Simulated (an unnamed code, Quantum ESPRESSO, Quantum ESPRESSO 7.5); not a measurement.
**Re(0001), 6 layers: vacuum level and surface dipole**

Wanted: work functions and the surface dipole of Re(0001), 6 layers at several levels.

Main program and level: Quantum ESPRESSO 7.5; plane-wave DFT, PBE, GBRV ultrasoft pseudopotentials (geometry and cross-check by the unnamed code with PAW datasets; geometry under PBE).

**Measured values to reproduce.**

“Anisotropic work function of elemental crystals” (2019, arxiv:1902.07811) quotes from earlier work for Re (clean (0001) face): work function (clean (0001) face) 5.15 eV.

This is a report of a sequence of runs, with most program output left out.

## (1) The structure

The cell holds 6 atoms: 6 Re. Cell: a = 2.760 Å, b = 2.760 Å, c = 27.143 Å, α = 90.0°, β = 90.0°, γ = 60.0°. It derives from Re. Vacuum lies along c.

## (2) Relaxation with the unnamed code

The geometry comes first, from a plane-wave PAW code, so that the later runs on this slab share one structure.

input.yaml

```yaml
crystal:
  lattice:
    - [2.76, 0.0, 0.0]
    - [1.38, 2.3902301144, 0.0]
    - [0.0, 0.0, 27.1435]
  atoms:
    - { symbol: Re, position: [0.6666666667, 0.6666666667, 0.2947298617] }
    - { symbol: Re, position: [0.0, 0.0, 0.376837917] }
    - { symbol: Re, position: [0.6666666667, 0.6666666667, 0.4589459723] }
    - { symbol: Re, position: [0.0, 0.0, 0.5410540277] }
    - { symbol: Re, position: [0.6666666667, 0.6666666667, 0.623162083] }
    - { symbol: Re, position: [0.0, 0.0, 0.7052701383] }
kpoints:
  mp_grid: { grid: [12, 12, 1] }
hamiltonian:
  xc: pbe
scf:
  occupations: { method: fermi_dirac, width: 0.1 }
  convergence: { dr2_threshold: 1.0e-08 }
efield:
  axis: 3
  dipole_correction: true
  ramp_position: 0.97
  ramp_width: 0.04
relax:
  f_tol: 0.01
  constraints: [{ sites: [2, 3] }]
output:
  write_potential: true
  write_density: true
  volumetric_format: npy
```

Command:

```sh
$ dft run input.yaml --threads 4 --pin off --max-ram 8192MiB --backend cpu --events-out ev --progress --plain --runs-dir out
```

Wall time 16 s (4 threads of Intel Xeon Platinum 8488C (Sapphire Rapids), shared host); peak memory 0.64 GiB; 55 s of CPU time.

Step by step:

| step | energy less that of the first step (eV) | largest force component (eV/Å) |
| --- | --- | --- |
| 1 | 0.0000 | 1.3381 |
| 2 | 0.0562 | 1.8389 |
| 3 | -0.1410 | 0.2779 |
| 4 | -0.1465 | 0.0484 |
| 5 | -0.1476 | 0.0039 |

Relaxation step 2 was tried and not accepted.

The atoms that moved most (Å):

| atom | dx | dy | dz | length |
| --- | --- | --- | --- | --- |
| Re5 | 0.000 | 0.000 | 0.092 | 0.092 |
| Re2 | 0.000 | 0.000 | -0.092 | 0.092 |
| Re1 | 0.000 | 0.000 | 0.019 | 0.019 |
| Re6 | 0.000 | 0.000 | -0.019 | 0.019 |

The relaxed structure:

```xyz
6
Lattice="2.7600 0.0000 0.0000 1.3800 2.3902 0.0000 0.0000 0.0000 27.1435" Properties=species:S:1:pos:R:3
Re    2.7600    1.5935    8.0186
Re    0.0000    0.0000   10.1368
Re    2.7600    1.5935   12.4574
Re    0.0000    0.0000   14.6861
Re    2.7600    1.5935   17.0067
Re    0.0000    0.0000   19.1249
```

The relaxation lowers the energy by 25 meV an atom. Held were the atoms numbered 3 and 4; the forces quoted are those on the free ones.

Read from the output:

* free energy: -65206.3477 eV
* energy at zero smearing: -65206.2653 eV
* smearing term TS: 0.1648 eV
* Fermi energy: 9.369 eV
* symmetry operations: 6
* work function of the upper face: 4.957 eV
* work function of the lower face: 4.957 eV
* dipole along the normal: -3.94e-6 e·Å

## (3) Ground state

One self-consistent run gives the Fermi level and the density from which pp.x builds the potential.

Level of this step: plane-wave DFT, PBE, GBRV ultrasoft pseudopotentials (Quantum ESPRESSO 7.5).

scf.in

```
&control
  prefix = 'scf'
  outdir = './out'
  pseudo_dir = './pseudo'
  calculation = 'scf'
  tprnfor = .true.
/
&system
  ibrav = 0
  nat = 6
  ntyp = 1
  ecutwfc = 40
  ecutrho = 200
  occupations = 'smearing'
  smearing = 'mv'
  degauss = 0.02
/
&electrons
  conv_thr = 1e-07
  mixing_beta = 0.4
  electron_maxstep = 120
  mixing_mode = 'local-TF'
/
ATOMIC_SPECIES
  Re  186.2070  re_pbe_v1.2.uspp.F.UPF
CELL_PARAMETERS angstrom
  2.75999999997399 0.00000000000000 0.00000000000000
  1.37999999998699 2.39023011442253 0.00000000000000
  0.00000000000000 0.00000000000000 27.14350000000000
ATOMIC_POSITIONS crystal
  Re  0.666666666667 0.666666666667 0.295414158358
  Re  0.000000000000 -0.000000000000 0.373453959527
  Re  0.666666666667 0.666666666667 0.458945972300
  Re  0.000000000000 0.000000000000 0.541054027700
  Re  0.666666666667 0.666666666667 0.626546113835
  Re  0.000000000000 -0.000000000000 0.704585855862
K_POINTS automatic
  12 12 1 0 0 0
```

Command:

```sh
$ OMP_NUM_THREADS=1 mpirun -n 4 pw.x -nk 4 -in scf.in > scf.out
```

This step gave:

| Quantity | Value |
| --- | --- |
| free energy | -15561.8969 eV |
| Fermi energy | 9.544 eV |

The run needed 14 iterations to bring the estimated error under 1e-07 Ry; the largest force on any atom, held or free, is 0.38 eV/Å.

## (4) Electrostatic potential

The vacuum level is read from the electrostatic potential (plot_num = 11), averaged over planes.

pot.in

```
&inputpp
  prefix = 'scf'
  outdir = './out'
  filplot = 'pot.dat'
  plot_num = 11
/
```

Command:

```sh
$ OMP_NUM_THREADS=1 mpirun -n 4 pp.x -in pot.in > pot.out
```

This step gave:

| Quantity | Value |
| --- | --- |
| work function of the upper face | 4.962 eV |
| slope of the potential above | 5.88e-4 eV/Å |
| upper vacuum line continued to the top atoms, over the Fermi level | 4.959 eV |
| work function of the lower face | 4.962 eV |
| slope of the potential below | -3.60e-4 eV/Å |
| lower vacuum line continued to the bottom atoms, over the Fermi level | 4.960 eV |

The potential energy, planar mean oscillates, so the rows of the table below give means over windows of 2.26 Å about each position, cut where the curve ends. Its maxima inside the range that stand out by 2 % of the span (Å: eV): 9.0: -3.24, 11.3: -1.36, 13.6: -2.05, 15.8: -1.36, 18.1: -3.24. Its minima: 8.1: -14.4, 10.0: -14.6, 12.3: -14.5, 14.8: -14.5, 17.2: -14.6, 19.0: -14.4.

Electrostatic potential energy of an electron; zero at the Fermi level. Table of potential energy, planar mean by z; means over each step:

| z (Å) | potential energy, planar mean (eV) |
| --- | --- |
| 1.13 | 4.96 |
| 3.39 | 4.96 |
| 5.65 | 4.37 |
| 7.91 | -9.18 |
| 10.17 | -9.70 |
| 12.43 | -9.52 |
| 14.69 | -9.52 |
| 16.95 | -9.68 |
| 19.21 | -9.23 |
| 21.47 | 4.34 |
| 23.73 | 4.96 |
| 25.99 | 4.96 |

Electrostatic potential energy in the ca plane at fractional y = 0.000, with atoms of Re within 0.2 Å of it. With pseudopotentials it is smooth inside the atoms' cores, unlike the true potential.

Ten even steps from '0' (-34 eV) to '9' (5 eV), each cell a mean:
```
88730430488888861141168888872042058999999999
67751002688767874000478766775000378999999999
35776446886435787545787534677545789999999999
14788778885213788878887411578877899999999999
25787667886324788767887422578766899999999999
57763114787656875102588655776201579999999999
78740210588878861020278877873021168999999999
88721760388888850383068888861284058999999999
```
Columns run along c (16.0 Å, from fractional 0.30 to 0.89 of the cell; values clipped at the 3rd and 97th percentile), rows up along a (2.8 Å). Atoms in or near the plane, at fractional coordinates: Re at (0.37, 0.00), Re at (0.54, 0.00), Re at (0.70, 0.00).

The vacuum is flat to 0.6 meV/Å, so its level is well defined. Inside the slab the curve depends on the local part of the pseudopotentials; only the vacuum level has a meaning of its own.

## (5) Planar and running averages

A running mean over one period damps the atomic wiggles and leaves the mean of this pseudopotential's potential.

avg.in

```
1
pot.dat
1.0
487
3
4.2116326140
```

Command:

```sh
$ OMP_NUM_THREADS=1 average.x < avg.in > avg.out
```

Numbers from this step:

```
average.x's running mean inside the slab, on the run's own zero                  : 0.06637 eV
mean potential by an exact Fourier window inside the slab, on the run's own zero : 0.06379 eV
```

The potential energy (planar mean) oscillates, so the rows of the table below give means over windows of 2.23 Å about each position, cut where the curve ends. Its maxima inside the range that stand out by 2 % of the span (Å: eV): 9.1: -3.22, 11.3: -1.36, 13.6: -2.08, 15.8: -1.36, 18.1: -3.22. Its minima: 8.2: -14.4, 10.0: -14.6, 12.5: -14.5, 14.5: -14.5, 17.2: -14.6, 19.0: -14.4.

Electrostatic potential energy of an electron; zero at the Fermi level; window 2.2287 Å. The potential energy by z; means over each step:

| z (Å) | planar mean (eV) | running mean (eV) |
| --- | --- | --- |
| 1.11 | 4.96 | 4.96 |
| 3.34 | 4.96 | 4.96 |
| 5.57 | 4.48 | 3.72 |
| 7.80 | -9.03 | -7.79 |
| 10.03 | -9.92 | -9.91 |
| 12.26 | -9.55 | -9.43 |
| 14.49 | -9.67 | -9.54 |
| 16.72 | -9.58 | -9.65 |
| 18.95 | -9.76 | -9.13 |
| 21.18 | 3.71 | 2.42 |
| 23.41 | 4.96 | 4.95 |
| 25.64 | 4.96 | 4.96 |

Where the running mean is not flat inside, average.x's window, rounded to the grid, doesn't match the spacings there.

## (6) Density by pp.x

plot_num = 0 writes the valence density.

rho.in

```
&inputpp
  prefix = 'scf'
  outdir = './out'
  filplot = 'rho.dat'
  plot_num = 0
/
```

Command:

```sh
$ OMP_NUM_THREADS=1 mpirun -n 4 pp.x -in rho.in > rho.out
```

This step gave:

* electrons by integration: 90.00 e

The valence density, planar mean oscillates, so the rows of the table below give means over windows of 1 Å about each position, cut where the curve ends. Its maxima inside the range that stand out by 2 % of the span (Å: e/Å³): 7.8: 1.67, 8.3: 1.67, 10.0: 1.66, 10.4: 1.66, 12.2: 1.67, 12.7: 1.67, 14.5: 1.67, 14.9: 1.67, 16.7: 1.66, 17.2: 1.66, 18.9: 1.67, 19.3: 1.67. Its minima: 8.0: 1.58, 9.0: 0.445, 10.2: 1.59, 11.3: 0.335, 12.4: 1.58, 13.6: 0.382, 14.7: 1.58, 15.8: 0.335, 17.0: 1.59, 18.1: 0.445, 19.1: 1.58.

Mean over planes. The valence density, planar mean by z; means over each step:

| z (Å) | valence density, planar mean (e/Å³) |
| --- | --- |
| 4 | 1.4e-4 |
| 5 | 0.00172 |
| 6 | 0.0213 |
| 7 | 0.328 |
| 8 | 1.53 |
| 9 | 0.622 |
| 10 | 1.49 |
| 11 | 0.624 |
| 12 | 1.13 |
| 13 | 1.04 |
| 14 | 0.863 |
| 15 | 1.31 |
| 16 | 0.494 |
| 17 | 1.53 |
| 18 | 0.622 |
| 19 | 1.49 |
| 20 | 0.503 |
| 21 | 0.0304 |
| 22 | 0.00245 |
| 23 | 2.0e-4 |
| 24 | 1.7e-5 |

Valence density in the ca plane at fractional y = 0.000, with atoms of Re within 0.2 Å of it. It is the smooth field of the valence electrons, not physical close to the nuclei.

Ten even steps from '0' (-2.9 e/Å³) to '9' (5.7 e/Å³), each cell a mean:
```
33348897433333346979533333345979633333333333
43345775333343334686433343334687433333333333
44334443333444333444333444433444333333333333
54333333334454333333333454433333333333333333
44333443334444333343333444433343333333333333
43344654333444334565433344334565433333333333
33347996433333345999533333344899533333333333
33359258433333346809643333345907743333333333
```
Columns run along c (16.0 Å, from fractional 0.30 to 0.89 of the cell), rows up along a (2.8 Å). Atoms in or near the plane, at fractional coordinates: Re at (0.37, 0.00), Re at (0.54, 0.00), Re at (0.70, 0.00).

The density integrates to 90.000 electrons, as the 90 of the input ask.

## (7) Projected density of states

projwfc.x splits the states by atom and orbital; the spilling says how much the atomic basis misses.

pdos.in

```
&projwfc
  prefix = 'scf'
  outdir = './out'
  filpdos = 'pdos'
  Emin = 1.544
  Emax = 13.544
  DeltaE = 0.1
  ngauss = 0
  degauss = 0.01
/
```

Command:

```sh
$ OMP_NUM_THREADS=1 mpirun -n 4 projwfc.x -in pdos.in > pdos.out
```

Numbers from this step:

| Quantity | Value |
| --- | --- |
| spilling of the projection | 0.0013 |

Projected DOS an atom over height of the atomic layer and energy from the Fermi level. Columns are the atomic layers from the bottom up.

Values in states/eV, 22 rows by 6 columns, each cell a mean:
```
1.02 0.63 0.65 0.65 0.63 1.02
0.93 0.55 0.73 0.73 0.55 0.93
0.77 0.51 0.66 0.66 0.51 0.77
0.92 0.71 0.85 0.85 0.71 0.92
1.44 1.02 1.24 1.24 1.02 1.44
1.74 1.50 1.35 1.35 1.50 1.74
2.30 1.46 1.33 1.33 1.46 2.30
1.45 0.97 1.14 1.14 0.97 1.45
1.14 1.04 1.38 1.38 1.04 1.14
0.72 0.70 0.70 0.70 0.70 0.72
0.82 1.04 1.10 1.10 1.04 0.82
0.94 0.97 1.10 1.10 0.97 0.94
0.81 1.07 1.04 1.04 1.07 0.81
0.74 0.87 0.76 0.76 0.87 0.74
0.80 1.10 0.86 0.86 1.10 0.80
0.91 1.10 0.87 0.87 1.10 0.91
0.67 1.08 0.93 0.93 1.08 0.67
0.37 0.71 0.71 0.71 0.71 0.37
0.19 0.33 0.35 0.35 0.33 0.19
0.13 0.18 0.15 0.15 0.18 0.13
0.07 0.11 0.11 0.11 0.11 0.07
0.08 0.14 0.13 0.13 0.14 0.08
```
Columns: height of the atomic layer (Å) from 8.02 to 19.1; rows upwards: energy from the Fermi level (eV) from -8.00 to 1.50.

The atomic orbitals miss 0.1 % of the occupied states; for empty states the projections can miss much more.

## (8) SCF with pw.x: open boundaries by the effective screening medium

Open boundaries by another road: assume_isolated = 'esm' with bc1, the slab centred on z = 0.

esm.in

```
&control
  prefix = 'esm'
  outdir = './out'
  pseudo_dir = './pseudo'
  calculation = 'scf'
  tprnfor = .true.
/
&system
  ibrav = 0
  nat = 6
  ntyp = 1
  ecutwfc = 40
  ecutrho = 200
  occupations = 'smearing'
  smearing = 'mv'
  degauss = 0.02
  assume_isolated = 'esm'
  esm_bc = 'bc1'
/
&electrons
  conv_thr = 1e-07
  mixing_beta = 0.4
  electron_maxstep = 120
  mixing_mode = 'local-TF'
/
ATOMIC_SPECIES
  Re  186.2070  re_pbe_v1.2.uspp.F.UPF
CELL_PARAMETERS angstrom
  2.75999999997399 0.00000000000000 0.00000000000000
  1.37999999998699 2.39023011442253 0.00000000000000
  0.00000000000000 0.00000000000000 27.14350000000000
ATOMIC_POSITIONS crystal
  Re  0.666666666667 0.666666666667 -0.204585848752
  Re  0.000000000000 -0.000000000000 -0.126546047583
  Re  0.666666666667 0.666666666667 -0.041054034810
  Re  0.000000000000 0.000000000000 0.041054020590
  Re  0.666666666667 0.666666666667 0.126546106725
  Re  0.000000000000 -0.000000000000 0.204585848752
K_POINTS automatic
  12 12 1 0 0 0
```

Command:

```sh
$ OMP_NUM_THREADS=1 mpirun -n 4 pw.x -nk 4 -in esm.in > esm.out
```

Numbers from this step:

* Fermi energy: -4.963 eV
* vacuum line at the lower end of the cell, over the Fermi level: 4.963 eV
* vacuum line at the upper end of the cell, over the Fermi level: 4.962 eV

The potential energy, planar mean oscillates, so the rows of the table below give means over windows of 2.26 Å about each position, cut where the curve ends. Its maxima inside the range that stand out by 2 % of the span (Å: eV): -4.5: -3.25, -2.3: -1.36, 0.0: -2.05, 2.3: -1.36, 4.5: -3.25. Its minima: -5.4: -14.4, -3.6: -14.6, -1.2: -14.5, 1.2: -14.5, 3.6: -14.6, 5.4: -14.4.

Electrostatic potential energy of an electron; zero at the Fermi level. Potential energy, planar mean against z; means over each step:

z (Å), potential energy, planar mean (eV) and a bar from the least value:
```
   -12.44        5.0 ##############################
   -10.18        5.0 ##############################
    -7.92        4.4 #############################
    -5.66       -9.2 #
    -3.40       -9.7 
    -1.14       -9.5 
     1.12       -9.5 
     3.38       -9.7 
     5.64       -9.2 #
     7.90        4.3 #############################
    10.16        5.0 ##############################
    12.42        5.0 ##############################
```

The vacuum levels are read from the outermost 0.7 Å of the cell on either side.

The run needed 19 iterations to bring the estimated error under 1e-07 Ry; the largest force on any atom, held or free, is 0.38 eV/Å.

The upper level is 4.962 eV against 4.962 eV from the periodic run.

## (9) Ground state: PBEsol, PseudoDojo norm-conserving

Next, another level on the same atoms.

Level of this step: plane-wave DFT, PBEsol, PseudoDojo norm-conserving pseudopotentials (Quantum ESPRESSO 7.5).

dojo-pbesol.in

```
&control
  prefix = 'dojo-pbesol'
  outdir = './out'
  pseudo_dir = './pseudo'
  calculation = 'scf'
  tprnfor = .true.
/
&system
  ibrav = 0
  nat = 6
  ntyp = 1
  ecutwfc = 60
  ecutrho = 240
  occupations = 'smearing'
  smearing = 'mv'
  degauss = 0.02
/
&electrons
  conv_thr = 1e-07
  mixing_beta = 0.4
  electron_maxstep = 120
  mixing_mode = 'local-TF'
/
ATOMIC_SPECIES
  Re  186.2070  Re.dojo-sr-pbesol-0.4.1-standard.upf
CELL_PARAMETERS angstrom
  2.75999999997399 0.00000000000000 0.00000000000000
  1.37999999998699 2.39023011442253 0.00000000000000
  0.00000000000000 0.00000000000000 27.14350000000000
ATOMIC_POSITIONS crystal
  Re  0.666666666667 0.666666666667 0.295414158358
  Re  0.000000000000 -0.000000000000 0.373453959527
  Re  0.666666666667 0.666666666667 0.458945972300
  Re  0.000000000000 0.000000000000 0.541054027700
  Re  0.666666666667 0.666666666667 0.626546113835
  Re  0.000000000000 -0.000000000000 0.704585855862
K_POINTS automatic
  12 12 1 0 0 0
```

Command:

```sh
$ OMP_NUM_THREADS=1 mpirun -n 4 pw.x -nk 4 -in dojo-pbesol.in > dojo-pbesol.out
```

This step gave:

| Quantity | Value |
| --- | --- |
| free energy | -14166.3814 eV |
| Fermi energy | 9.296 eV |

## (10) Electrostatic potential

dojo-pbesol.pot.in

```
&inputpp
  prefix = 'dojo-pbesol'
  outdir = './out'
  filplot = 'dojo-pbesol.pot.dat'
  plot_num = 11
/
```

Command:

```sh
$ OMP_NUM_THREADS=1 mpirun -n 4 pp.x -in dojo-pbesol.pot.in > dojo-pbesol.pot.out
```

This step gave:

```
work function of the upper face                                       : 5.077 eV
slope of the potential above                                          : 3.99e-4 eV/Å
upper vacuum line continued to the top atoms, over the Fermi level    : 5.075 eV
work function of the lower face                                       : 5.077 eV
slope of the potential below                                          : -2.24e-4 eV/Å
lower vacuum line continued to the bottom atoms, over the Fermi level : 5.076 eV
```

The upper face goes from 4.962 eV (PBE, GBRV) to 5.077 eV, a change of +0.115 eV.

## (11) SCF with pw.x: Wu-Cohen, GBRV ultrasoft

Level of this step: plane-wave DFT, Wu-Cohen, GBRV ultrasoft pseudopotentials made under PBE (Quantum ESPRESSO 7.5). input_dft overrides the functional of the files.

gbrv-wc.in is the input of step 9 with these lines changed:

```diff
@@ -1,3 +1,3 @@
 &control
-  prefix = 'dojo-pbesol'
+  prefix = 'gbrv-wc'
   outdir = './out'
@@ -11,4 +11,5 @@
   ntyp = 1
-  ecutwfc = 60
-  ecutrho = 240
+  ecutwfc = 40
+  ecutrho = 200
+  input_dft = 'wc'
   occupations = 'smearing'
@@ -24,3 +25,3 @@
 ATOMIC_SPECIES
-  Re  186.2070  Re.dojo-sr-pbesol-0.4.1-standard.upf
+  Re  186.2070  re_pbe_v1.2.uspp.F.UPF
 CELL_PARAMETERS angstrom
```

Command:

```sh
$ OMP_NUM_THREADS=1 mpirun -n 4 pw.x -nk 4 -in gbrv-wc.in > gbrv-wc.out
```

This step gave:

```
free energy  : -15551.8472 eV
Fermi energy : 9.427 eV
```

## (12) Potential by pp.x

gbrv-wc.pot.in

```
&inputpp
  prefix = 'gbrv-wc'
  outdir = './out'
  filplot = 'gbrv-wc.pot.dat'
  plot_num = 11
/
```

Command:

```sh
$ OMP_NUM_THREADS=1 mpirun -n 4 pp.x -in gbrv-wc.pot.in > gbrv-wc.pot.out
```

Numbers from this step:

- work function of the upper face: 5.057 eV
- slope of the potential above: 5.09e-4 eV/Å
- upper vacuum line continued to the top atoms, over the Fermi level: 5.054 eV
- work function of the lower face: 5.057 eV
- slope of the potential below: -3.06e-4 eV/Å
- lower vacuum line continued to the bottom atoms, over the Fermi level: 5.055 eV

The upper face goes from 4.962 eV (PBE, GBRV) to 5.057 eV, a change of +0.095 eV.

## (13) Self-consistent run: RPBE, GBRV ultrasoft

Level of this step: plane-wave DFT, RPBE, GBRV ultrasoft pseudopotentials made under PBE (Quantum ESPRESSO 7.5). input_dft overrides the functional of the files.

gbrv-rpbe.in is the input of step 11 with these lines changed:

```diff
@@ -1,3 +1,3 @@
 &control
-  prefix = 'gbrv-wc'
+  prefix = 'gbrv-rpbe'
   outdir = './out'
@@ -13,3 +13,3 @@
   ecutrho = 200
-  input_dft = 'wc'
+  input_dft = 'rpbe'
   occupations = 'smearing'
```

Command:

```sh
$ OMP_NUM_THREADS=1 mpirun -n 4 pw.x -nk 4 -in gbrv-rpbe.in > gbrv-rpbe.out
```

Read from the output:

```
free energy  : -15566.1842 eV
Fermi energy : 9.653 eV
```

[end of part 1 of 2]

[Logs are printed without paths, hosts, clocks, repeated set-up lines and the standing remarks that a program may print on its own settings, such as how far it seeks lower states.]

[Hosts, paths, dates, database ids (printed as entryN), source tags and the programs' standing remarks are cut or masked in the printed files.]

[Maps of the electrostatic potential energy from the unnamed code leave out the sawtooth potential of an applied field or a dipole correction, so their vacuum need not be flat; planar profiles and work functions include it.]
